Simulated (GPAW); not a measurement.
# Cost against accuracy in the optics of ZnS (Wurtzite-2H), part 2 of 2

How far do the settings move the optical read-outs of ZnS (Wurtzite-2H)? The cell comes from an older database entry, whose edges can differ from later determinations, mostly by under a per cent.

GPAW 26.7.0; DFT, LDA, plane-wave PAW (GPAW data sets), scalar-relativistic, RPA, optical limit.

So far, electronic dielectric constant ε∞, mean over x, y and z (by symmetry where fewer were run): step 4 (dielectric function, RPA) 5.96.

The database entry behind the starting cell differs from later determinations by our own check (about 0.4 % short), so it need not match the best structure at ambient conditions.

**7. Long-range kernel, α = 0.1 with scissors of 1 eV (continued)**

Level of this step: DFT, LDA, plane-wave PAW (GPAW data sets), scalar-relativistic, linear-response TDDFT with the long-range kernel, α = 0.1, optical limit (GPAW).

The Im ε has structure finer than the step of the table below, so its rows give means over 1 eV, whole bins alone (the curve runs from 0 to 28.2 eV). Peaks (eV: height): base run 5.2: 9.85, 6.5: 7.99; long-range kernel, α = 0.1 with scissors of 1 eV 6.2: 10.6, 7.5: 8.11.

The runs together. Im ε against photon energy; means over each step:

```tsv
photon energy (eV)	base run	long-range kernel, α = 0.1 with scissors of 1 eV
1	0.0748	0.0360
2	0.492	0.102
3	1.62	0.553
4	4.09	1.80
5	7.97	4.61
6	7.34	8.64
7	6.81	7.49
8	4.62	6.72
9	3.83	4.54
10	2.92	3.73
11	2.19	2.86
12	1.61	2.14
13	1.18	1.58
14	0.847	1.16
15	0.669	0.839
16	0.518	0.665
17	0.481	0.518
18	0.438	0.483
19	0.448	0.441
20	0.395	0.451
21	0.338	0.398
22	0.307	0.341
23	0.293	0.311
24	0.250	0.297
25	0.227	0.254
26	0.202	0.231
27	0.195	0.206
```

ε∞ along x goes from 5.93 to 5.36, the main peak goes from 5.19 to 6.17 eV and the centre of weight of the strongest loss peak goes from 18.0 to 19.5 eV, at about the same cost with the bands' step included (this step alone took 26 s, against 26 s). Kernel and scissors change together here, so their effects are mixed. The two runs hold different numbers of directions, so their times don't compare closely.

**8. Broadening, 0.5 eV**

Only the lines' width or shape changes, not the transitions.

This step: DFT, LDA, plane-wave PAW (GPAW data sets), scalar-relativistic, RPA, optical limit (GPAW 26.7.0).

Contents of df.py:

```python
from gpaw.response.df import DielectricFunction

df = DielectricFunction('full.gpw', frequencies={'type': 'nonlinear', 'domega0': 0.03, 'omega2': 8},
                        ecut=30,
                        eta=0.5,
                        nbands=56,
                        txt='df.txt')
for direction in ['x']:
    df.get_dielectric_function(xc='RPA', direction=direction, filename=f'df_{direction}.csv')
```

Launch:

```console
OMP_NUM_THREADS=1 python df.py
```

The log of the run:

```text
Using integrator: PointIntegrator
NonLinearFrequencyDescriptor(from 0.000 to 44.848 eV, 451 points)
Nonperiodic BCs:  [False False False]
Using integrator: PointIntegrator
NonLinearFrequencyDescriptor(from 0.000 to 44.848 eV, 451 points)
Nonperiodic BCs:  [False False False]

Calculating chi0 body with:
    Ground state adapter containing:
    Number of spins: 1
    Number of kpoints: 600
    Number of irreducible kpoints: 72
    Number of completely occupied states: 18
    Number of partially occupied states: 18

    Linear response parametrization:
    q_c: [0.0, 0.0, 0.0]
[...]
Calculating chi0 optical extensions with:
    Ground state adapter containing:
    Number of spins: 1
    Number of kpoints: 600
    Number of irreducible kpoints: 72
    Number of completely occupied states: 18
    Number of partially occupied states: 18

    Linear response parametrization:
    Number of frequency points: 451
    Planewave cutoff: 30.0
    Number of bands: 56
    Number of planewaves: 35
    Broadening (eta): 0.5
Integrating chi0 head and wings.

Symmetries of q_c:
    Direct symmetries (Uq -> q): 6
    Indirect symmetries (TUq -> q): 6
In total 12 allowed symmetries.

72 groups of equivalent kpoints. 88.0% reduction.

Integral kind: spectral function wings
```

Wall time 26 s (1 thread of Arm Neoverse V1, shared host); peak memory 0.25 GiB.

Numbers from this step:

* electronic dielectric constant ε∞ along x: 5.890
* main peak of Im epsilon, first axis: 5.375 eV
* centre of weight of the strongest loss peak in the window: 18.21 eV

The Im ε has structure finer than the step of the table below, so its rows give means over 1 eV, whole bins alone (the curve runs from 0 to 28.2 eV). Peaks (eV: height): base run 5.2: 9.85, 6.5: 7.99; broadening, 0.5 eV 5.4: 7.25.

The runs together. Im ε against photon energy; means over each step:

```tsv
photon energy (eV)	base run	broadening, 0.5 eV
1	0.0748	0.228
2	0.492	0.767
3	1.62	1.87
4	4.09	3.96
5	7.97	6.61
6	7.34	6.72
7	6.81	6.01
8	4.62	4.60
9	3.83	3.68
10	2.92	2.87
11	2.19	2.23
12	1.61	1.65
13	1.18	1.24
14	0.847	0.932
15	0.669	0.734
16	0.518	0.586
17	0.481	0.519
18	0.438	0.474
19	0.448	0.456
20	0.395	0.409
21	0.338	0.358
22	0.307	0.323
23	0.293	0.300
24	0.250	0.264
25	0.227	0.236
26	0.202	0.214
27	0.195	0.201
```

ε∞ along x goes from 5.93 to 5.89, the main peak goes from 5.19 to 5.37 eV and the centre of weight of the strongest loss peak goes from 18.0 to 18.2 eV, at about the same cost with the bands' step included (this step alone took 26 s, against 26 s). The two runs hold different numbers of directions, so their times don't compare closely.

**9. The ladder**

Times include the step that made the bands; memory is that of the last step alone.

Times are for 1 thread of Arm Neoverse V1, shared host. The series side by side:

```tsv
no.	run	electronic dielectric constant ε∞ along x	main peak of Im epsilon, first axis (eV)	centre of weight of the strongest loss peak in the window (eV)	time	memory (GiB)
1	dielectric function, RPA	5.933	5.189	17.97	3.5 min	0.25
2	bootstrap kernel with scissors of 2 eV	5.436	7.069	20.53	3.5 min	0.25
3	ALDA kernel	6.093	5.187	18.59	3.5 min	0.43
4	long-range kernel, α = 0.1 with scissors of 1 eV	5.361	6.172	19.46	3.5 min	0.25
5	broadening, 0.5 eV	5.890	5.375	18.21	3.5 min	0.25
```

**10. Summary of results**

```
electronic dielectric constant ε∞, mean over x, y and z (by symmetry where fewer were run) (RPA) : 5.96
main peak of Im epsilon, first axis                                                              : 5.19 eV
centre of weight of the strongest loss peak in the window, first axis                            : 18.0 eV
```

ε∞ moves most in “long-range kernel, α = 0.1 with scissors of 1 eV, E ∥ x” (-10 %), “bootstrap kernel with scissors of 2 eV, E ∥ x” (-8 %) and “ALDA kernel, E ∥ x” (+3 %). It changes by under 1 % in “broadening, 0.5 eV, E ∥ x”. On the mesh the gap is 1.99 eV and the least direct gap 1.99 eV. Across the runs of step 9 the electronic dielectric constant ε∞ along x runs from 5.36 (long-range kernel, α = 0.1 with scissors of 1 eV) to 6.09 (ALDA kernel). In the base spectrum excitons and phonon-assisted transitions are missing; LDA gaps are as a rule too small, which pulls the onset down and ε∞ up. Long-range and bootstrap kernels model the attraction of electron and hole only roughly. The sum runs over mesh points, so small or evenly spaced maxima can still be ripples of the mesh. The curves end at 28 eV, about where the summed bands run out. The mesh misses the corner K of the hexagonal zone, so gaps read from it can be too wide where band edges lie there. In this version of GPAW the matrix elements of the optical limit are incomplete, which can lower ε − 1 by up to a tenth where first-row anions or d states rule, and shift it by more in d metals.

[Machine, clock and banner lines and Python warnings are left out of the logs.]

[Logs are printed without paths, hosts, clocks, repeated set-up lines and the standing remarks that a program may print on its own settings, such as how far it seeks lower states.]

[Hosts, paths, dates, database ids (printed as entryN), source tags and the programs' standing remarks are cut or masked in the printed files.]
